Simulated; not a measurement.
# Charge state 0 of V_B in MgB2C2 (Pnnm)

Wanted: the geometry of V_B at charge 0 in MgB2C2 (Pnnm), and the states that it brings. We take a cell of 80 host atoms with 1 B taken out.

Main program and level: unnamed code; plane-wave PAW DFT, PBEsol; relaxation and single points of a defect supercell.

## (1) The starting structure

The cell holds 79 atoms: 16 Mg, 31 B and 32 C. Cell: a = 8.529 Å, b = 8.529 Å, c = 11.064 Å, α = 90.0°, β = 90.0°, γ = 65.6°. It derives from MgB2C2 (space group Pnnm). Nearest the centre at fractional (0.423, 0.807, 0.500): C58 at 1.57 Å, C34 at 1.59 Å, C53 at 1.59 Å, Mg44 at 2.42 Å, Mg22 at 2.44 Å, Mg42 at 2.44 Å, B48 at 2.71 Å, B28 at 2.71 Å.

As a file:

```xyz
79
Lattice="4.6170 7.1710 0.0000 -4.6170 7.1710 0.0000 0.0000 0.0000 11.0636" Properties=species:S:1:pos:R:3 pbc="T T T"
Mg   -2.3085    3.5855    1.3829
Mg    2.3085    3.5855    1.3829
Mg    0.0000    0.0000    0.0000
Mg    0.0000    7.1710    0.0000
B    -0.5350    5.2320    1.3829
B    -0.5350   12.4030    1.3829
B     0.5350    1.9390    1.3829
B     0.5350    9.1100    1.3829
B    -1.7735    8.8175    0.0000
B     2.8435    8.8175    0.0000
B    -2.8435    5.5245    0.0000
B     1.7735    5.5245    0.0000
C    -0.9958    1.5835    1.3829
C    -0.9958    8.7545    1.3829
C     0.9958    5.5875    1.3829
C     0.9958   12.7585    1.3829
C    -1.3128    5.1690    0.0000
C     3.3043    5.1690    0.0000
C    -3.3043    9.1730    0.0000
C     1.3128    9.1730    0.0000
Mg   -2.3085    3.5855    4.1488
Mg    2.3085    3.5855    4.1488
Mg    0.0000    0.0000    2.7659
Mg    0.0000    7.1710    2.7659
B    -0.5350    5.2320    4.1488
B    -0.5350   12.4030    4.1488
B     0.5350    1.9390    4.1488
B     0.5350    9.1100    4.1488
B    -1.7735    8.8175    2.7659
B     2.8435    8.8175    2.7659
B    -2.8435    5.5245    2.7659
B     1.7735    5.5245    2.7659
C    -0.9958    1.5835    4.1488
C    -0.9958    8.7545    4.1488
C     0.9958    5.5875    4.1488
C     0.9958   12.7585    4.1488
C    -1.3128    5.1690    2.7659
C     3.3043    5.1690    2.7659
C    -3.3043    9.1730    2.7659
C     1.3128    9.1730    2.7659
Mg   -2.3085    3.5855    6.9147
Mg    2.3085    3.5855    6.9147
Mg    0.0000    0.0000    5.5318
Mg    0.0000    7.1710    5.5318
B    -0.5350    5.2320    6.9147
B    -0.5350   12.4030    6.9147
B     0.5350    1.9390    6.9147
B     0.5350    9.1100    6.9147
B     2.8435    8.8175    5.5318
B    -2.8435    5.5245    5.5318
B     1.7735    5.5245    5.5318
C    -0.9958    1.5835    6.9147
C    -0.9958    8.7545    6.9147
C     0.9958    5.5875    6.9147
C     0.9958   12.7585    6.9147
C    -1.3128    5.1690    5.5318
C     3.3043    5.1690    5.5318
C    -3.3043    9.1730    5.5318
C     1.3128    9.1730    5.5318
Mg   -2.3085    3.5855    9.6806
Mg    2.3085    3.5855    9.6806
Mg    0.0000    0.0000    8.2977
Mg    0.0000    7.1710    8.2977
B    -0.5350    5.2320    9.6806
B    -0.5350   12.4030    9.6806
B     0.5350    1.9390    9.6806
B     0.5350    9.1100    9.6806
B    -1.7735    8.8175    8.2977
B     2.8435    8.8175    8.2977
B    -2.8435    5.5245    8.2977
B     1.7735    5.5245    8.2977
C    -0.9958    1.5835    9.6806
C    -0.9958    8.7545    9.6806
C     0.9958    5.5875    9.6806
C     0.9958   12.7585    9.6806
C    -1.3128    5.1690    8.2977
C     3.3043    5.1690    8.2977
C    -3.3043    9.1730    8.2977
C     1.3128    9.1730    8.2977
```

Known beforehand: the electronic dielectric constant, (10.49, 6.47, 9.37), and the static one, (15.98, 10.31, 13.23), computed on the host (DFPT, PBEsol).

The cell's shortest repeat is 8.5 Å.

The run is spin-polarised, with the moment locked to 3 μB.

## (2) Relaxing the atoms, PBEsol

Random displacements of about 0.08 Å break the site symmetry at the start, so that the relaxation can reach a distorted minimum if there is one. Forces are taken at the zone centre alone. The moment is locked at 3 μB to get this spin state; other moments, where tried, are runs of their own.

File q0_M3.relax/input.yaml:

```yaml
crystal:
  lattice:
    - [4.61704896, 7.1710112, 0.0]
    - [-4.61704896, 7.1710112, 0.0]
    - [0.0, 0.0, 2.76589616]
  atoms:
    - { symbol: Mg, position: [0.0, 0.5, 0.5] }
    - { symbol: Mg, position: [0.5, 0.0, 0.5] }
    - { symbol: Mg, position: [0.0, 0.0, 0.0] }
    - { symbol: Mg, position: [0.5, 0.5, 0.0] }
    - { symbol: B, position: [0.30686491, 0.42274145, 0.5] }
    - { symbol: B, position: [0.80686491, 0.92274145, 0.5] }
    - { symbol: B, position: [0.19313509, 0.07725855, 0.5] }
    - { symbol: B, position: [0.69313509, 0.57725855, 0.5] }
    - { symbol: B, position: [0.42274145, 0.80686491, 0.0] }
    - { symbol: B, position: [0.92274145, 0.30686491, 0.0] }
    - { symbol: B, position: [0.07725855, 0.69313509, 0.0] }
    - { symbol: B, position: [0.57725855, 0.19313509, 0.0] }
    - { symbol: C, position: [0.00257364, 0.21824658, 0.5] }
    - { symbol: C, position: [0.50257364, 0.71824658, 0.5] }
    - { symbol: C, position: [0.49742636, 0.28175342, 0.5] }
    - { symbol: C, position: [0.99742636, 0.78175342, 0.5] }
    - { symbol: C, position: [0.21824658, 0.50257364, 0.0] }
    - { symbol: C, position: [0.71824658, 0.00257364, 0.0] }
    - { symbol: C, position: [0.28175342, 0.99742636, 0.0] }
    - { symbol: C, position: [0.78175342, 0.49742636, 0.0] }
  supercell: [1, 1, 4]
  defects: [{ vacancy: 48 }]
basis:
  ecutwfc: 420
  xc_grid: 2
hamiltonian:
  xc: pbesol
kpoints:
  mp_grid: { grid: [1, 1, 1] }
magnetization:
  spin_polarized: true
  initial_magnetization: 3
  spin_locking: { lock_magnetization: hard }
scf:
  occupations: { method: fixed }
  max_iter: 60
output:
  forces: true
  charged_corrections:
    epsilon: [10.49, 6.47, 9.37]
    static_epsilon: [15.98, 10.31, 13.23]
relax:
  f_tol: 0.02
  max_steps: 80
  random_displacement: { amplitude: 0.08, seed: 3612 }
checkpoint:
  write: "../q0_M3.relax.run"
  compress: false
  write_wavefunctions: true
  write_every: 100000
```

On the command line:

```
dft run input.yaml --threads 4 --pin off --max-ram 6594MiB --backend cpu --events-out ev --progress --plain --runs-dir out
```

Numbers of over 12 decimals in the logs are rounded to 6 here.

What it wrote:

```text
[... repeated set-up lines and file paths are left out, and long positions are rounded to six places ...]
Engine: dft, aarch64-unknown-linux-gnu
Pseudopotentials: kind: paw
Pseudopotential: Mg, paw, valence charge 10, recommended cutoff 420 eV (normal), Mg.paw
Pseudopotential: B, paw, valence charge 3, recommended cutoff 420 eV (normal), B.paw
Pseudopotential: C, paw, valence charge 4, recommended cutoff 420 eV (normal), C.paw
Functional definition: PBEsol
  exchange = pbesol_x
  correlation = pbesol_c
Crystal: 79 atoms, lattice volume = 732.606 Å³
Basis set: ecut = 420 eV, 14317 PW (Γ), exchange–correlation on 120×120×150 points (8 copies of the dense FFT grid, shifted against one another)
Bands: 271, of which v1, the nominal top of the filled ones, is band 191 counted from 1 (190 counted from 0)
Symmetry: 1 space group operations
k-points: 1
Non-local potential: Mg, projectors of the file, l = 0: 3, l = 1: 2, l = 2: 1
Non-local potential: B, projectors of the file, l = 0: 2, l = 1: 2, l = 2: 1
Non-local potential: C, projectors of the file, l = 0: 2, l = 1: 2, l = 2: 1
PAW form: soft (Blöchl's): semilocal exchange-correlation on the pseudo side does not see the compensation charge
PAW frozen core: Mg, regenerated for the run's functional, and the local potential with it (the file was generated under x = pbe(κ = 0.804, μ = 0.219515), c = pbe(β = 0.066725))
PAW frozen core: B, regenerated for the run's functional, and the local potential with it (the file was generated under x = pbe(κ = 0.804, μ = 0.219515), c = pbe(β = 0.066725))
PAW frozen core: C, regenerated for the run's functional, and the local potential with it (the file was generated under x = pbe(κ = 0.804, μ = 0.219515), c = pbe(β = 0.066725))
PAW one-centre angular grid: Mg, 110 points (default); XC on 64 Gauss nodes
PAW one-centre angular grid: B, 110 points (default); XC on 64 Gauss nodes
PAW one-centre angular grid: C, 110 points (default); XC on 64 Gauss nodes
Initial density: superposition of atomic densities (chi_scale 0.1, normalization cell, long waves kept (reshape's long-wave potential 0.03 eV rms))
Starting moments: Σ|m| = 3 μB on 79 of 79 sites
Initial wavefunctions: pseudopotential atomic-orbital guess
Functional: x = pbesol(κ = 0.804, μ = 0.123457), c = pbesol(β = 0.046)
SCF iter   1: F=—  HF=-43254.498313 eV  |F-HF|=—  |Δ(HF+E_count)|=         —  Δρ=5.55e-2 (↑5.40e-2 ↓5.55e-2)  dr2=1.04e2  dr2_m=5.78e-1  M=3.000 μB ∫|m|=3.004 μB  β_m=0.30  ethr=3.10e-3  ⟨swp⟩=5.0  Hψ=1720  notcnv=0  defer=150
preconditioner: auto → Resta (q_TF=auto, 2.447 Å⁻¹)  ε∞=3.8  [insulator: Δε(μ)=0.136 eV  Ē_g=13.070 eV  n_scr=194 (ndim 8)  ℏωp=21.8 eV  f_vac=0.000  ε∞_Penn≈3.8]
spin=Collinear: Resta preconditioning applied to the charge; magnetization (m = ρ↑ − ρ↓) channel mixes plain (no charge-response kernel on spin).
SCF iter   2: F=—  HF=-43234.683295 eV  |F-HF|=—  |Δ(HF+E_count)|=    1.98e1  Δρ=3.58e-2 (↑3.51e-2 ↓3.58e-2)  dr2=4.31e1  dr2_m=2.60e-1  M=3.000 μB ∫|m|=3.007 μB  β_m=0.55  ethr=3.10e-3  ⟨swp⟩=2.0  Hψ=811  notcnv=0  defer=153
SCF iter   3: F=—  HF=-43220.605426 eV  |F-HF|=—  |Δ(HF+E_count)|=    1.41e1  Δρ=9.98e-3 (↑9.22e-3 ↓9.98e-3)  dr2=5.76e0  dr2_m=3.24e-2  M=3.000 μB ∫|m|=3.055 μB  β_m=0.55  ethr=3.10e-3  ⟨swp⟩=3.0  Hψ=952  notcnv=0  defer=156
SCF iter   4: F=—  HF=-43219.979372 eV  |F-HF|=—  |Δ(HF+E_count)|=   6.26e-1  Δρ=4.64e-3 (↑4.64e-3 ↓4.62e-3)  dr2=1.31e0  dr2_m=2.67e-2  M=3.000 μB ∫|m|=3.077 μB  β_m=0.55  ethr=1.51e-3  ⟨swp⟩=2.5  Hψ=654  notcnv=0  defer=156
SCF iter   5: F=—  HF=-43219.841232 eV  |F-HF|=—  |Δ(HF+E_count)|=   1.38e-1  Δρ=2.20e-3 (↑2.17e-3 ↓2.20e-3)  dr2=1.92e-1  dr2_m=6.31e-3  M=3.000 μB ∫|m|=3.089 μB  β_m=0.68  ethr=3.43e-4  ⟨swp⟩=2.0  Hψ=505  notcnv=0  defer=156
SCF iter   6: F=—  HF=-43219.837622 eV  |F-HF|=—  |Δ(HF+E_count)|=   3.61e-3  Δρ=1.01e-3 (↑1.01e-3 ↓1.01e-3)  dr2=6.02e-2  dr2_m=1.17e-3  M=3.000 μB ∫|m|=3.103 μB  β_m=0.66  ethr=5.04e-5  ⟨swp⟩=2.5  Hψ=618  notcnv=0  defer=157
SCF iter   7: F=—  HF=-43219.835824 eV  |F-HF|=—  |Δ(HF+E_count)|=   1.80e-3  Δρ=4.01e-4 (↑4.01e-4 ↓3.21e-4)  dr2=6.44e-3  dr2_m=1.75e-4  M=3.000 μB ∫|m|=3.109 μB  β_m=0.65  ethr=1.58e-5  ⟨swp⟩=2.5  Hψ=684  notcnv=0  defer=157
SCF iter   8: F=—  HF=-43219.836522 eV  |F-HF|=—  |Δ(HF+E_count)|=   6.99e-4  Δρ=1.75e-4 (↑1.32e-4 ↓1.75e-4)  dr2=8.13e-4  dr2_m=3.44e-5  M=3.000 μB ∫|m|=3.110 μB  β_m=0.76  ethr=1.69e-6  ⟨swp⟩=2.0  Hψ=672  notcnv=0  defer=157
SCF iter   9: F=—  HF=-43219.836854 eV  |F-HF|=—  |Δ(HF+E_count)|=   3.32e-4  Δρ=6.77e-5 (↑6.77e-5 ↓4.85e-5)  dr2=1.32e-4  dr2_m=6.93e-6  M=3.000 μB ∫|m|=3.110 μB  β_m=0.74  ethr=2.13e-7  ⟨swp⟩=2.0  Hψ=600  notcnv=0  defer=157
SCF iter  10: F=—  HF=-43219.836873 eV  |F-HF|=—  |Δ(HF+E_count)|=   1.87e-5  Δρ=2.29e-5 (↑2.29e-5 ↓2.14e-5)  dr2=1.49e-5  dr2_m=9.83e-7  M=3.000 μB ∫|m|=3.110 μB  β_m=0.73  ethr=3.47e-8  ⟨swp⟩=2.0  Hψ=611  notcnv=0  defer=157
SCF iter  11: F=—  HF=-43219.836875 eV  |F-HF|=—  |Δ(HF+E_count)|=   2.43e-6  Δρ=1.09e-5 (↑1.09e-5 ↓6.44e-6)  dr2=1.54e-6  dr2_m=2.77e-7  M=3.000 μB ∫|m|=3.109 μB  β_m=0.78  ethr=2.62e-9  ⟨swp⟩=3.5  Hψ=1186  notcnv=0
SCF iter  12: F=-43219.836875 eV  HF=-43219.836876 eV  |F-HF|=4.60e-7  |Δ(HF+E_count)|=   6.69e-7  Δρ=5.22e-6 (↑2.82e-6 ↓5.22e-6)  dr2=6.79e-7  dr2_m=5.95e-8  M=3.000 μB ∫|m|=3.109 μB  ethr=4.05e-10  ⟨swp⟩=3.0  Hψ=1032  notcnv=0
SCF 1 converged in 12 iterations: F = -43219.836875 eV  dr2 = 6.79e-7
  greatest PAW one-centre occupation: 1.000 electrons in one spin orbital (limit 2), on the Mg atom at site 20 (counted from 0), in its partial waves of l = 0
relax step   1: F+E_penalty+E_count = -43219.83687539 eV  Δ(F+E_penalty+E_count) = +0.000e0 eV  max|allowed force component| = 4.388e0 eV/Å  Δτ_max = 0.0000 Å  (12 SCF iters, dr2 threshold 1.00e-5 eV, accepted)
[... the SCF cycles and remarks between the steps are left out from here to the last step ...]
relax step   2: F+E_penalty+E_count = -43224.75031314 eV  Δ(F+E_penalty+E_count) = -4.913e0 eV  max|allowed force component| = 2.361e0 eV/Å  Δτ_max = 0.1963 Å  (7 SCF iters, dr2 threshold 1.00e-4 eV, accepted)
relax step   3: F+E_penalty+E_count = -43226.41412085 eV  Δ(F+E_penalty+E_count) = -1.664e0 eV  max|allowed force component| = 2.451e-1 eV/Å  Δτ_max = 0.1902 Å  (7 SCF iters, dr2 threshold 1.00e-4 eV, accepted)
relax step   4: F+E_penalty+E_count = -43226.47480884 eV  Δ(F+E_penalty+E_count) = -6.069e-2 eV  max|allowed force component| = 1.903e-1 eV/Å  Δτ_max = 0.0708 Å  (7 SCF iters, dr2 threshold 3.76e-6 eV, accepted)
relax step   5: F+E_penalty+E_count = -43226.49077745 eV  Δ(F+E_penalty+E_count) = -1.597e-2 eV  max|allowed force component| = 1.681e-1 eV/Å  Δτ_max = 0.1736 Å  (7 SCF iters, dr2 threshold 2.26e-6 eV, accepted)
relax step   6: F+E_penalty+E_count = -43226.49681746 eV  Δ(F+E_penalty+E_count) = -6.040e-3 eV  max|allowed force component| = 7.756e-2 eV/Å  Δτ_max = 0.0388 Å  (5 SCF iters, dr2 threshold 1.70e-5 eV, accepted)
relax step   7: F+E_penalty+E_count = -43226.49869924 eV  Δ(F+E_penalty+E_count) = -1.882e-3 eV  max|allowed force component| = 4.364e-2 eV/Å  Δτ_max = 0.0501 Å  (6 SCF iters, dr2 threshold 1.28e-6 eV, accepted)
relax step   8: F+E_penalty+E_count = -43226.50100606 eV  Δ(F+E_penalty+E_count) = -2.307e-3 eV  max|allowed force component| = 2.819e-2 eV/Å  Δτ_max = 0.0777 Å  (7 SCF iters, dr2 threshold 4.06e-7 eV, accepted)
relax step   9: F+E_penalty+E_count = -43226.51147803 eV  Δ(F+E_penalty+E_count) = -1.047e-2 eV  max|allowed force component| = 9.412e-2 eV/Å  Δτ_max = 0.1951 Å  (8 SCF iters, accepted)
relax step  10: F+E_penalty+E_count = -43226.54191473 eV  Δ(F+E_penalty+E_count) = -3.044e-2 eV  max|allowed force component| = 1.838e-1 eV/Å  Δτ_max = 0.1972 Å  (6 SCF iters, dr2 threshold 3.70e-6 eV, accepted)
relax step  11: F+E_penalty+E_count = -43226.59428798 eV  Δ(F+E_penalty+E_count) = -5.237e-2 eV  max|allowed force component| = 2.701e-1 eV/Å  Δτ_max = 0.1951 Å  (6 SCF iters, dr2 threshold 3.38e-5 eV, accepted)
relax step  12: F+E_penalty+E_count = -43226.65943051 eV  Δ(F+E_penalty+E_count) = -6.514e-2 eV  max|allowed force component| = 3.888e-1 eV/Å  Δτ_max = 0.2000 Å  (5 SCF iters, dr2 threshold 7.29e-5 eV, accepted)
relax step  13: F+E_penalty+E_count = -43226.72952934 eV  Δ(F+E_penalty+E_count) = -7.010e-2 eV  max|allowed force component| = 1.928e-1 eV/Å  Δτ_max = 0.1952 Å  (6 SCF iters, dr2 threshold 1.00e-4 eV, accepted)
relax step  14: F+E_penalty+E_count = -43226.73933880 eV  Δ(F+E_penalty+E_count) = -9.809e-3 eV  max|allowed force component| = 8.696e-2 eV/Å  Δτ_max = 0.0490 Å  (6 SCF iters, dr2 threshold 9.15e-6 eV, accepted)
relax step  15: F+E_penalty+E_count = -43226.74171577 eV  Δ(F+E_penalty+E_count) = -2.377e-3 eV  max|allowed force component| = 2.869e-2 eV/Å  Δτ_max = 0.0172 Å  (6 SCF iters, dr2 threshold 1.54e-6 eV, accepted)
SCF iter   1: F=—  HF=-43226.742067 eV  |F-HF|=—  |Δ(HF+E_count)|=         —  Δρ=2.44e-4 (↑2.43e-4 ↓2.44e-4)  dr2=1.05e-3  dr2_m=9.36e-6  M=3.000 μB ∫|m|=3.149 μB  β_m=0.30  ethr=4.49e-6  ⟨swp⟩=5.0  Hψ=933  notcnv=0  defer=157
SCF iter   2: F=—  HF=-43226.741917 eV  |F-HF|=—  |Δ(HF+E_count)|=   1.49e-4  Δρ=1.75e-4 (↑1.75e-4 ↓1.75e-4)  dr2=5.07e-4  dr2_m=5.12e-6  M=3.000 μB ∫|m|=3.149 μB  β_m=0.65  ethr=2.75e-7  ⟨swp⟩=1.0  Hψ=558  notcnv=0  defer=152
SCF iter   3: F=—  HF=-43226.741787 eV  |F-HF|=—  |Δ(HF+E_count)|=   1.30e-4  Δρ=1.89e-5 (↑1.80e-5 ↓1.89e-5)  dr2=9.23e-6  dr2_m=7.55e-8  M=3.000 μB ∫|m|=3.149 μB  β_m=0.64  ethr=1.33e-7  ⟨swp⟩=2.0  Hψ=652  notcnv=0  defer=149
SCF iter   4: F=—  HF=-43226.741999 eV  |F-HF|=—  |Δ(HF+E_count)|=   2.12e-4  Δρ=6.61e-6 (↑6.17e-6 ↓6.61e-6)  dr2=8.81e-7  dr2_m=1.19e-8  M=3.000 μB ∫|m|=3.149 μB  β_m=0.76  ethr=2.42e-9  ⟨swp⟩=2.0  Hψ=615  notcnv=0  defer=149
SCF iter   5: F=—  HF=-43226.741999 eV  |F-HF|=—  |Δ(HF+E_count)|=   9.86e-8  Δρ=2.14e-6 (↑1.89e-6 ↓2.14e-6)  dr2=1.93e-7  dr2_m=1.60e-9  M=3.000 μB ∫|m|=3.149 μB  β_m=0.75  ethr=2.62e-11  ⟨swp⟩=4.0  Hψ=1457  notcnv=0
SCF iter   6: F=-43226.741999 eV  HF=-43226.741999 eV  |F-HF|=1.24e-9  |Δ(HF+E_count)|=   2.47e-9  Δρ=5.97e-7 (↑5.62e-7 ↓5.97e-7)  dr2=1.34e-8  dr2_m=1.10e-10  M=3.000 μB ∫|m|=3.149 μB  ethr=2.62e-11  ⟨swp⟩=3.0  Hψ=1190  notcnv=0
SCF 16 converged in 6 iterations: F = -43226.741999 eV  dr2 = 1.34e-8
relax step  16: F+E_penalty+E_count = -43226.74199931 eV  Δ(F+E_penalty+E_count) = -2.835e-4 eV  max|allowed force component| = 1.167e-2 eV/Å  Δτ_max = 0.0065 Å  (6 SCF iters, accepted)
NSCF: frozen V_eff on 1 k-points
the band table was solved once a step of the walk had ended and its energy, with any forces and stress, was formed, with the checks that follow a solve (2523 applications of the Hamiltonian). They found nothing against the state; [...]
SCF converged after 6 iterations
Stability checked in part: among states of this total moment the steps that led to this state did not find it unstable. No probe was made; neither looks for a lower state of another moment (fixed_total_moment; see scf.lower_state_search)
Magnetization: 3.0000 μB (192.0000 up, 189.0000 down)
Absolute magnetization: 3.1532 μB (∫|ρ↑−ρ↓|, with the PAW one-centre terms)
Spin contamination: 0.0081 ħ² per cell (⟨S²⟩ above its minimum at these occupations)
Per-site moments (μB) at R_I (Å): [(0.00206361, 0.938334), (0.00134161, 0.946716), (0.00298989, 0.945250), [... 76 left out ...]
Free energy (F): -43226.741999 eV
Harris-Foulkes:  -43226.741999 eV  (|F-HF|=1.24e-9)
Internal energy: -43226.741999 eV  (E = F + TS)
E sigma→0 (E₀):  -43226.741999 eV
Fermi energy:    8.028871 (↑ 8.304302, ↓ 7.515372) eV
--- Per-component energies (eV) ---
  E_band       = -4912.818334
  E_kinetic    = 5644.298337
  E_local      = -30305.293911  (includes V_loc(G=0)·N_el)
  E_nonlocal   = 2762.894607
  E_hartree    = 10699.034336
  E_xc         = -3002.834130
  E_vxc        = -3709.001860  (∫ρ·V_xc dr)
  E_paw        = -9877.520218  (= ΣΔE_a)
  E_vpaw       = -703.785637  (= ΣTr[D̂ρ^β])
  E_aug_tail   = 0.000145  (compensation charges beyond the density's cutoff)
  E_ewald      = -19149.394217
  E_core_change = 2.073051  (= ΣΔE_core)
  E_smearing   = -0.000000  (= −TS)
  E_closure    = -0.000000  (closes the sum)
  Σ components = -43226.741999   (vs F -43226.741999, Δ=0.00e0)
--- Forces (eV/Å), atoms counted from 1 ---
  atom   1  Mg    -0.00008764     0.00091200     0.00046037
  atom   2  Mg    -0.00208254    -0.00041773     0.00148773
  [... 19 atoms left out ...]
  atom  22  Mg     0.00155040    -0.00240078    -0.00309664
  [... 4 atoms left out ...]
  atom  27  B     -0.00249159     0.00162070     0.00029584
  atom  28  B      0.00658366    -0.00334501     0.00110721
  [... 5 atoms left out ...]
  atom  34  C     -0.00208572    -0.00193046     0.00012291
  [... 7 atoms left out ...]
  atom  42  Mg     0.00202499    -0.00253769     0.00274867
  [... 1 atom left out ...]
  atom  44  Mg     0.00223597     0.00643658    -0.00028202
  [... 2 atoms left out ...]
  atom  47  B     -0.00227356     0.00157729    -0.00047655
  atom  48  B      0.00755400    -0.00346665    -0.00054543
  [... 4 atoms left out ...]
  atom  53  C     -0.00268367    -0.00230939    -0.00091140
  [... 4 atoms left out ...]
  atom  58  C     -0.00000983     0.00238998     0.00002168
  [... 21 atoms left out ...]
  max |Σ_I F_I| component: 2.88e-5 eV/Å
--- Band table (eV) ---
  k-point 0 ↑: bands = ["-66.9406", "-66.9368", "-66.9307", "-66.9262", [... 263 left out ...] "17.1618", "17.2909", "17.3188", "17.4262"]
  k-point 0 ↓: bands = ["-66.9397", "-66.9358", "-66.9309", "-66.9256", [... 263 left out ...] "17.2169", "17.3255", "17.3660", "17.4636"]
--- Relaxed structure (16 steps of the walk, 16 accepted, 0 SCFs on fresh bases) ---
  F+E_penalty+E_count = -43226.74199931 eV   max|allowed force component| = 1.167e-2 eV/Å
  atoms:
    - { symbol: Mg, position: [0.005979, 0.496778, 0.124954] }
    - { symbol: Mg, position: [0.498432, -0.001348, 0.125663] }
    [... 19 atoms left out ...]
    - { symbol: Mg, position: [0.501327, -0.018564, 0.379134] }
    [... 4 atoms left out ...]
    - { symbol: B, position: [0.194805, 0.072499, 0.374491] }
    - { symbol: B, position: [0.704650, 0.577252, 0.376088] }
    [... 5 atoms left out ...]
    - { symbol: C, position: [0.521008, 0.706966, 0.359110] }
    [... 7 atoms left out ...]
    - { symbol: Mg, position: [0.501303, -0.018511, 0.621337] }
    [... 1 atom left out ...]
    - { symbol: Mg, position: [0.351405, 0.709992, 0.500235] }
    [... 2 atoms left out ...]
    - { symbol: B, position: [0.194798, 0.072506, 0.625969] }
    - { symbol: B, position: [0.704648, 0.577269, 0.624360] }
    [... 4 atoms left out ...]
    - { symbol: C, position: [0.521016, 0.706988, 0.641348] }
    [... 4 atoms left out ...]
    - { symbol: C, position: [0.279037, 1.009612, 0.500231] }
    [... 21 atoms left out ...]
```

Run time: 1.8 min. Hardware: 4 threads of Arm Neoverse V2, shared host; peak memory 1.4 GiB; 6.9 min of CPU time.

The steps of the relaxation:

```tsv
step	energy less that of the first step (eV)	largest force component (eV/Å)
1	0.0000	4.3876
2	-4.9134	2.3605
3	-6.5772	0.2451
4	-6.6379	0.1903
5	-6.6539	0.1681
6	-6.6599	0.0776
7	-6.6618	0.0436
8	-6.6641	0.0282
9	-6.6746	0.0941
10	-6.7050	0.1838
11	-6.7574	0.2701
12	-6.8226	0.3888
13	-6.8927	0.1928
14	-6.9025	0.0870
15	-6.9048	0.0287
16	-6.9051	0.0117
```

The atoms that moved most (Å, from the sites as typed, ahead of the random displacement, the mean shift of all atoms taken out):

```tsv
atom	dx	dy	dz	length
Mg44	-1.658	0.436	0.000	1.715
C34	0.135	0.047	-0.178	0.228
C53	0.134	0.048	0.178	0.228
Mg63	0.168	0.013	-0.117	0.205
Mg24	0.168	0.013	0.117	0.205
Mg22	0.089	-0.128	0.043	0.162
Mg42	0.089	-0.127	-0.043	0.161
Mg43	-0.152	-0.044	0.000	0.158
```

The largest force component ends at 0.0117 eV/Å, within the tolerance of 0.02 eV/Å. The energy fell by 6.91 eV, counted from the randomly displaced start.

The atoms nearest to the centre after the run:

```tsv
atom	distance (Å)
Mg44	1.212
C58	1.655
C34	1.807
C53	1.812
Mg22	2.298
Mg42	2.301
B27	2.682
B47	2.685
```

[end of part 1 of 2]

[Logs are printed without paths, hosts, clocks, repeated set-up lines and the standing remarks that a program may print on its own settings, such as how far it seeks lower states.]

[Hosts, paths, dates, database ids (printed as entryN), source tags and the programs' standing remarks are cut or masked in the printed files.]

[A defect's name tells the site on which it was built; relaxed atoms can leave that site.]

[For some hosts the program warned that the k-mesh of the response run may be too coarse for force constants and the static dielectric constant; such warnings are not shown here.]
